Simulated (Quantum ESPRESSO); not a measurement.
# Monolayer TlF: surface electronic structure, part 8 of 11

Aim: the bands that angle-resolved photoemission would see on monolayer TlF, and the vacuum level.

Quantum ESPRESSO 7.5; DFT, PBE, plane waves, ultrasoft GBRV pseudopotentials, scalar-relativistic (the session's first sound run).

So far, gap on the k-mesh (eV): step 2 (the crystal that the slab is cut from) 1.94; step 3 (relaxing the atoms) 2.71; step 8 (with spin–orbit coupling: self-consistent run) 2.65.

## 11. Before relaxation: self-consistent run

This step: DFT, PBE, plane waves, ultrasoft GBRV pseudopotentials, scalar-relativistic (Quantum ESPRESSO 7.5).

The unrelaxed cell shows how much of the result comes from relaxation.

The input, scf.in:

```
&control
  calculation = 'scf'
  prefix = 'pes'
  outdir = './tmp'
  pseudo_dir = './pp'
  tprnfor = .true.
/
&system
  ibrav = 0
  nat = 2
  ntyp = 2
  ecutwfc = 40.0
  ecutrho = 200.0
  occupations = 'smearing'
  nbnd = 18
  smearing = 'fd'
  degauss = 0.00147
/
&electrons
  conv_thr = 2e-09
  mixing_beta = 0.3
  electron_maxstep = 120
  mixing_mode = 'local-TF'
/
ATOMIC_SPECIES
Tl 204.3800 tl_pbe_v1.2.uspp.F.UPF
F 18.9984 f_pbe_v1.4.uspp.F.UPF
CELL_PARAMETERS angstrom
 3.775825241 -0.000000000 0.000000000
 -0.222641726 3.769255485 0.000000000
 0.000000000 0.000000000 15.000000000
ATOMIC_POSITIONS crystal
Tl 0.500000000 0.500000000 0.500000000
F 0.000000000 0.000000000 0.500000000
K_POINTS automatic
8 8 1 0 0 0
```

Started as:

```bash
OMP_NUM_THREADS=1 mpirun -n 8 pw.x -nk 8 -in scf.in > scf.out
```

The log of the run:

```text
[banner, memory and clock lines left out]
Program PWSCF v.7.5 starts

          URL

     Message from routine setup:
     using ibrav=0 with symmetry is DISCOURAGED, use correct ibrav instead

     G-vector sticks info

     bravais-lattice index     =            0
     lattice parameter (alat)  =       7.1353  a.u.
     unit-cell volume          =    1440.6395 (a.u.)^3
     number of atoms/cell      =            2
     number of atomic types    =            2
     number of electrons       =        20.00
     number of Kohn-Sham states=           18
     kinetic-energy cutoff     =      40.0000  Ry
     charge density cutoff     =     200.0000  Ry
     scf convergence threshold =      2.0E-09
     mixing beta               =       0.3000
     number of iterations used =            8  local-TF  mixing
     Exchange-correlation=  SLA  PW   PBX  PBC
                           (   1   4   3   4   0   0   0)

     celldm(1)=   7.135276  celldm(2)=   0.000000  celldm(3)=   0.000000
     celldm(4)=   0.000000  celldm(5)=   0.000000  celldm(6)=   0.000000

     crystal axes: (cart. coord. in units of alat)
               a(1) = (   1.000000  -0.000000   0.000000 )
               a(2) = (  -0.058965   0.998260   0.000000 )
               a(3) = (   0.000000   0.000000   3.972641 )

     reciprocal axes: (cart. coord. in units 2 pi/alat)
               b(1) = (  1.000000  0.059068 -0.000000 )
               b(2) = (  0.000000  1.001743 -0.000000 )
               b(3) = ( -0.000000 -0.000000  0.251722 )

     PseudoPot. # 1 for Tl read from file:
     ./pp/tl_pbe_v1.2.uspp.F.UPF
     Pseudo is Ultrasoft + core correction, Zval = 13.0
     Generated by new atomic code, or converted to UPF format
     Using radial grid of  899 points,  6 beta functions with:
                l(1) =   0
                l(2) =   0
                l(3) =   1
                l(4) =   1
                l(5) =   2
                l(6) =   2
     Q(r) pseudized with  6 coefficients,  rinner =    1.100   1.100   1.100
                                                       1.100   1.100

     PseudoPot. # 2 for F  read from file:
     ./pp/f_pbe_v1.4.uspp.F.UPF
     Pseudo is Ultrasoft, Zval =  7.0
     Generated by new atomic code, or converted to UPF format
     Using radial grid of  799 points,  4 beta functions with:
                l(1) =   0
                l(2) =   0
                l(3) =   1
                l(4) =   1
     Q(r) pseudized with  8 coefficients,  rinner =    0.950   0.950   0.950

     atomic species   valence    mass     pseudopotential
     Tl               13.00   204.38000     Tl( 1.00)
     F                 7.00    18.99840     F ( 1.00)

      4 Sym. Ops., with inversion, found

   Cartesian axes

     site n.     atom                  positions (alat units)
         1        Tl     tau(   1) = (   0.4705175   0.4991300   1.9863207  )
         2        F      tau(   2) = (   0.0000000   0.0000000   1.9863207  )

     number of k points=    34  Fermi-Dirac smearing, width (Ry)=  0.0015
                       cart. coord. in units 2pi/alat
        k(    1) = (   0.0000000   0.0000000   0.0000000), wk =   0.0312500
        k(    2) = (   0.0000000   0.1252179   0.0000000), wk =   0.0625000
        k(    3) = (   0.0000000   0.2504357   0.0000000), wk =   0.0625000
        k(    4) = (   0.0000000   0.3756536   0.0000000), wk =   0.0625000
        k(    5) = (   0.0000000  -0.5008715   0.0000000), wk =   0.0312500
        k(    6) = (   0.1250000   0.0073835   0.0000000), wk =   0.0625000
        k(    7) = (   0.1250000   0.1326014   0.0000000), wk =   0.0625000
        k(    8) = (   0.1250000   0.2578192   0.0000000), wk =   0.0625000
        k(    9) = (   0.1250000   0.3830371   0.0000000), wk =   0.0625000
        k(   10) = (   0.1250000  -0.4934880   0.0000000), wk =   0.0625000
        k(   11) = (   0.1250000  -0.3682701   0.0000000), wk =   0.0625000
        k(   12) = (   0.1250000  -0.2430523   0.0000000), wk =   0.0625000
        k(   13) = (   0.1250000  -0.1178344   0.0000000), wk =   0.0625000
        k(   14) = (   0.2500000   0.0147670   0.0000000), wk =   0.0625000
        k(   15) = (   0.2500000   0.1399848   0.0000000), wk =   0.0625000
        k(   16) = (   0.2500000   0.2652027   0.0000000), wk =   0.0625000
[...]
k(   27) = (   0.3750000  -0.3535032   0.0000000), wk =   0.0625000
        k(   28) = (   0.3750000  -0.2282853   0.0000000), wk =   0.0625000
        k(   29) = (   0.3750000  -0.1030674   0.0000000), wk =   0.0625000
        k(   30) = (  -0.5000000  -0.0295339   0.0000000), wk =   0.0312500
        k(   31) = (  -0.5000000   0.0956840   0.0000000), wk =   0.0625000
        k(   32) = (  -0.5000000   0.2209018   0.0000000), wk =   0.0625000
        k(   33) = (  -0.5000000   0.3461197   0.0000000), wk =   0.0625000
        k(   34) = (  -0.5000000  -0.5304054   0.0000000), wk =   0.0312500

     Dense  grid:    68735 G-vectors     FFT dimensions: (  36,  36, 128)

     Smooth grid:    49269 G-vectors     FFT dimensions: (  30,  30, 120)

     Check: negative core charge=   -0.000005

     Initial potential from superposition of free atoms

     starting charge      19.9951, renormalised to      20.0000

     negative rho (up, down):  5.328E-02 0.000E+00
     Starting wfcs are   13 randomized atomic wfcs +    5 random wfcs

     per-process dynamical memory:    50.8 Mb

     Self-consistent Calculation

     iteration #  1     ecut=    40.00 Ry     beta= 0.30
     Davidson diagonalization with overlap
     ethr =  1.00E-02,  avg # of iterations =  8.9

     negative rho (up, down):  5.237E-02 0.000E+00

     total energy              =    -193.70928199 Ry
     estimated scf accuracy    <       0.37107537 Ry

     iteration #  2     ecut=    40.00 Ry     beta= 0.30
     Davidson diagonalization with overlap
     ethr =  1.86E-03,  avg # of iterations =  1.0

     negative rho (up, down):  5.164E-02 0.000E+00

     total energy              =    -193.63840943 Ry
     estimated scf accuracy    <       0.18572370 Ry

     iteration #  3     ecut=    40.00 Ry     beta= 0.30
     Davidson diagonalization with overlap
     ethr =  9.29E-04,  avg # of iterations =  2.2

     negative rho (up, down):  5.185E-02 0.000E+00

     total energy              =    -193.65826701 Ry
     estimated scf accuracy    <       0.02957397 Ry

     iteration #  4     ecut=    40.00 Ry     beta= 0.30
     Davidson diagonalization with overlap
     ethr =  1.48E-04,  avg # of iterations =  7.0

     negative rho (up, down):  5.165E-02 0.000E+00

[...]
negative rho (up, down):  5.296E-02 0.000E+00

     total energy              =    -193.65547275 Ry
     estimated scf accuracy    <       0.00001373 Ry

     iteration # 20     ecut=    40.00 Ry     beta= 0.30
     Davidson diagonalization with overlap
     ethr =  6.22E-08,  avg # of iterations =  1.4

     negative rho (up, down):  5.307E-02 0.000E+00

     total energy              =    -193.65546459 Ry
     estimated scf accuracy    <       0.00001733 Ry

     iteration # 21     ecut=    40.00 Ry     beta= 0.30
     Davidson diagonalization with overlap
     ethr =  6.22E-08,  avg # of iterations =  2.0

     negative rho (up, down):  5.303E-02 0.000E+00

     total energy              =    -193.65546899 Ry
     estimated scf accuracy    <       0.00000248 Ry

     iteration # 22     ecut=    40.00 Ry     beta= 0.30
     Davidson diagonalization with overlap
     ethr =  1.24E-08,  avg # of iterations =  2.0

     negative rho (up, down):  5.297E-02 0.000E+00

     total energy              =    -193.65546980 Ry
     estimated scf accuracy    <       0.00000033 Ry

     iteration # 23     ecut=    40.00 Ry     beta= 0.30
     Davidson diagonalization with overlap
     ethr =  1.66E-09,  avg # of iterations =  2.0

     negative rho (up, down):  5.295E-02 0.000E+00

     total energy              =    -193.65546987 Ry
     estimated scf accuracy    <       0.00000003 Ry

     iteration # 24     ecut=    40.00 Ry     beta= 0.30
     Davidson diagonalization with overlap
     ethr =  1.67E-10,  avg # of iterations =  3.1

     negative rho (up, down):  5.295E-02 0.000E+00

     total energy              =    -193.65546985 Ry
     estimated scf accuracy    <       0.00000022 Ry

     iteration # 25     ecut=    40.00 Ry     beta= 0.30
     Davidson diagonalization with overlap
     ethr =  1.67E-10,  avg # of iterations =  2.3

     negative rho (up, down):  5.295E-02 0.000E+00

     End of self-consistent calculation

          k = 0.0000 0.0000 0.0000 (  6151 PWs)   bands (ev):

   -23.4883 -12.4057 -12.3845 -12.3260 -12.2890 -12.0867  -6.8106  -5.3834
    -5.1358  -5.1114  -0.0262   1.5089   2.6807   2.7355   5.5711   5.8798
     5.9428   6.4886

          k = 0.0000 0.1252 0.0000 (  6160 PWs)   bands (ev):

   -23.4803 -12.4139 -12.3590 -12.3341 -12.2944 -12.1167  -7.0488  -5.1827
    -5.0662  -4.8688   0.0606   1.6695   2.8244   2.8776   4.7775   5.6737
     6.0745   6.2301

          k = 0.0000 0.2504 0.0000 (  6146 PWs)   bands (ev):

   -23.4607 -12.4412 -12.3616 -12.2984 -12.2918 -12.1870  -7.4064  -4.9689
    -4.9562  -4.0941   0.3035   2.0984   2.7286   3.2403   3.5737   5.7909
     5.9677   6.5897

          k = 0.0000 0.3757 0.0000 (  6156 PWs)   bands (ev):

   -23.4410 -12.4713 -12.3928 -12.2982 -12.2566 -12.2233  -7.6392  -4.8452
    -4.7772  -3.2198   0.6190   1.0996   3.0376   3.8237   4.2821   5.2823
     5.6497   5.7885

          k = 0.0000-0.5009 0.0000 (  6170 PWs)   bands (ev):

   -23.4327 -12.4846 -12.4062 -12.2977 -12.2834 -12.1964  -7.7154  -4.7989
    -4.6974  -2.7333   0.3728   0.7857   4.1019   4.1159   4.2444   5.1215
     5.3173   5.5007

          k = 0.1250 0.0074 0.0000 (  6160 PWs)   bands (ev):

   -23.4803 -12.4139 -12.3590 -12.3341 -12.2944 -12.1167  -7.0488  -5.1827
    -5.0662  -4.8688   0.0606   1.6695   2.8244   2.8776   4.7775   5.6737
     6.0745   6.2301

          k = 0.1250 0.1326 0.0000 (  6158 PWs)   bands (ev):

   -23.4705 -12.4108 -12.3442 -12.3372 -12.3053 -12.1574  -7.2305  -5.2060
    -5.0164  -4.4015   0.1546   1.8481   2.9851   3.0325   4.6236   4.9561
     5.7911   6.3972

          k = 0.1250 0.2578 0.0000 (  6161 PWs)   bands (ev):

   -23.4527 -12.4296 -12.3602 -12.3128 -12.2834 -12.2096  -7.4275  -5.1781
    -4.9173  -3.6782   0.4186   2.2593   2.8179   3.4222   3.7115   4.8377
     5.9292   6.8731

          k = 0.1250 0.3830 0.0000 (  6159 PWs)   bands (ev):

[...]
5.3915   5.7505

          k = 0.1250-0.4935 0.0000 (  6145 PWs)   bands (ev):

[...]
5.2801   5.5525

          k = 0.1250-0.3683 0.0000 (  6137 PWs)   bands (ev):

[...]
5.4554   5.9663

          k = 0.1250-0.2431 0.0000 (  6137 PWs)   bands (ev):

[...]
5.9412   6.7694

          k = 0.1250-0.1178 0.0000 (  6135 PWs)   bands (ev):

[...]
5.7807   6.3146

          k = 0.2500 0.0148 0.0000 (  6146 PWs)   bands (ev):

[...]
5.9677   6.5897

          k = 0.2500 0.1400 0.0000 (  6161 PWs)   bands (ev):

[...]
5.9292   6.8733

          k = 0.2500 0.2652 0.0000 (  6176 PWs)   bands (ev):

[...]
k = 0.2500 0.3904 0.0000 (  6175 PWs)   bands (ev):

[...]
k = 0.2500-0.4861 0.0000 (  6170 PWs)   bands (ev):

[...]
k = 0.2500-0.3609 0.0000 (  6151 PWs)   bands (ev):

[...]
k = 0.2500-0.2357 0.0000 (  6154 PWs)   bands (ev):

[...]
k = 0.2500-0.1105 0.0000 (  6137 PWs)   bands (ev):

[...]
k = 0.3750 0.0222 0.0000 (  6156 PWs)   bands (ev):

[...]
k = 0.3750 0.1474 0.0000 (  6159 PWs)   bands (ev):

[...]
k = 0.3750 0.2726 0.0000 (  6175 PWs)   bands (ev):

[...]
k = 0.3750 0.3978 0.0000 (  6186 PWs)   bands (ev):

[...]
k = 0.3750-0.4787 0.0000 (  6167 PWs)   bands (ev):

[...]
k = 0.3750-0.3535 0.0000 (  6146 PWs)   bands (ev):

[...]
6.5713   6.5758

          k = 0.3750-0.2283 0.0000 (  6151 PWs)   bands (ev):

[...]
5.9057   6.5262

          k = 0.3750-0.1031 0.0000 (  6137 PWs)   bands (ev):

[...]
5.4554   5.9663

          k =-0.5000-0.0295 0.0000 (  6170 PWs)   bands (ev):

[...]
5.3173   5.4988

          k =-0.5000 0.0957 0.0000 (  6145 PWs)   bands (ev):

   -23.4332 -12.4564 -12.4034 -12.3084 -12.2540 -12.1814  -7.5857  -4.9126
    -4.7987  -2.9467   0.6977   0.9417   4.2043   4.2452   4.4149   4.8849
     5.2801   5.5525

          k =-0.5000 0.2209 0.0000 (  6170 PWs)   bands (ev):

   -23.4344 -12.4001 -12.3984 -12.3328 -12.1809 -12.1346  -7.1923  -5.3710
    -4.7983  -3.5597   1.3739   1.4494   3.6521   4.6697   4.7121   5.0496
     5.7348   5.9472

          k =-0.5000 0.3461 0.0000 (  6167 PWs)   bands (ev):

   -23.4356 -12.3991 -12.3601 -12.3512 -12.1032 -12.0720  -6.5483  -5.7713
    -4.7977  -4.4524   1.9388   2.1677   3.0335   5.3286   5.4239   5.9019
     6.2383   6.5797

          k =-0.5000-0.5304 0.0000 (  6172 PWs)   bands (ev):

   -23.4361 -12.4030 -12.3555 -12.3474 -12.0697 -12.0422  -5.9932  -5.8821
    -5.1621  -4.7975   2.2494   2.3381   3.0058   5.6974   6.2594   6.2866
     6.5618   6.8328

     the Fermi energy is    -2.2956 ev

!    total energy              =    -193.65546989 Ry
     estimated scf accuracy    <          1.5E-09 Ry
     smearing contrib. (-TS)   =      -0.00000000 Ry
     internal energy E=F+TS    =    -193.65546989 Ry

     The total energy is F=E-TS. E is the sum of the following terms:
     one-electron contribution =    -408.96331089 Ry
     hartree contribution      =     213.53429544 Ry
     xc contribution           =     -71.41557042 Ry
     ewald contribution        =      73.18911598 Ry

     convergence has been achieved in  25 iterations

     negative rho (up, down):  5.295E-02 0.000E+00

     Forces acting on atoms (cartesian axes, Ry/au):

     atom    1 type  1   force =     0.00000000    0.00000000    0.00000000
     atom    2 type  2   force =     0.00000000    0.00000000    0.00000000

     Total force =     0.000000     Total SCF correction =     0.000000

     XML data file, charge density, pseudopotentials, collected wavefunctions

                                        0.00s GPU  (     441 calls)
```

Wall time 47 s (8 MPI ranks of Arm Neoverse N1, shared host); 6.3 min of CPU time.

This step gave:

```yaml
free_energy: -2634.8169 eV
fermi_energy: -2.296 eV
gap_on_the_k_mesh: 2.707 eV
```

## 12. Before relaxation: planar potential

pp.x writes the bare plus Hartree potential and average.x takes its planar mean, whose flat part in the vacuum is the vacuum level.

The input, pp.in:

```
&inputpp
  prefix = 'pes'
  outdir = './tmp'
  filplot = 'v.dat'
  plot_num = 11
/
```

The input, average.in:

```
1
v.dat
1.0
400
3
3.779
```

Started as:

```bash
OMP_NUM_THREADS=1 pp.x -in pp.in > pp.out
OMP_NUM_THREADS=1 average.x < average.in > average.out
```

The log of the run:

```text
[banner, memory and clock lines left out]
Program POST-PROC v.7.5 starts

          URL

     ./tmp/pes.save/

     IMPORTANT: XC functional enforced from input :
     Exchange-correlation= PBE
                           (   1   4   3   4   0   0   0)
     Any further DFT definition will be discarded
     Please, verify this is what you really want

     G-vector sticks info

     Check: negative core charge=   -0.000005

     negative rho (up, down):  5.295E-02 0.000E+00

     Calling punch_plot, plot_num =  11
     Writing data to file  v.dat
     Message from routine chdens:
     namelist plot not found or invalid, exiting
```

Wall time 2.2 s (1 MPI rank).

This step gave:

```
ionisation potential, upper face                                    : 4.871 eV
upper vacuum level less the lowest empty level (Kohn–Sham affinity) : 2.164 eV
ionisation potential, lower face                                    : 4.871 eV
```

From the valence-band maximum. The planar mean, electrostatic potential by z:

| z (Å) | planar mean, electrostatic potential (eV) |
| --- | --- |
| 0.0 | 4.87 |
| 0.5 | 4.87 |
| 1.0 | 4.87 |
| 1.5 | 4.87 |
| 2.0 | 4.87 |
| 2.5 | 4.87 |
| 3.0 | 4.87 |
| 3.5 | 4.87 |
| 4.0 | 4.87 |
| 4.5 | 4.87 |
| 5.0 | 4.85 |
| 5.5 | 4.77 |
| 6.0 | 4.42 |
| 6.5 | 2.64 |
| 7.0 | -4.45 |
| 7.5 | -11.7 |
| 8.0 | -4.45 |
| 8.5 | 2.64 |
| 9.0 | 4.42 |
| 9.5 | 4.77 |
| 10.0 | 4.85 |
| 10.5 | 4.87 |
| 11.0 | 4.87 |
| 11.5 | 4.87 |
| 12.0 | 4.87 |
| 12.5 | 4.87 |
| 13.0 | 4.87 |
| 13.5 | 4.87 |
| 14.0 | 4.87 |
| 14.5 | 4.87 |

(Part 8 of 11 ends here.)

[Logs are printed without paths, hosts, clocks, repeated set-up lines and the standing remarks that a program may print on its own settings, such as how far it seeks lower states.]

[Hosts, paths, dates, database ids (printed as entryN), source tags and the programs' standing remarks are cut or masked in the printed files.]

[Maps of the electrostatic potential energy from the unnamed code leave out the sawtooth potential of an applied field or a dipole correction, so their vacuum need not be flat; work functions include it.]
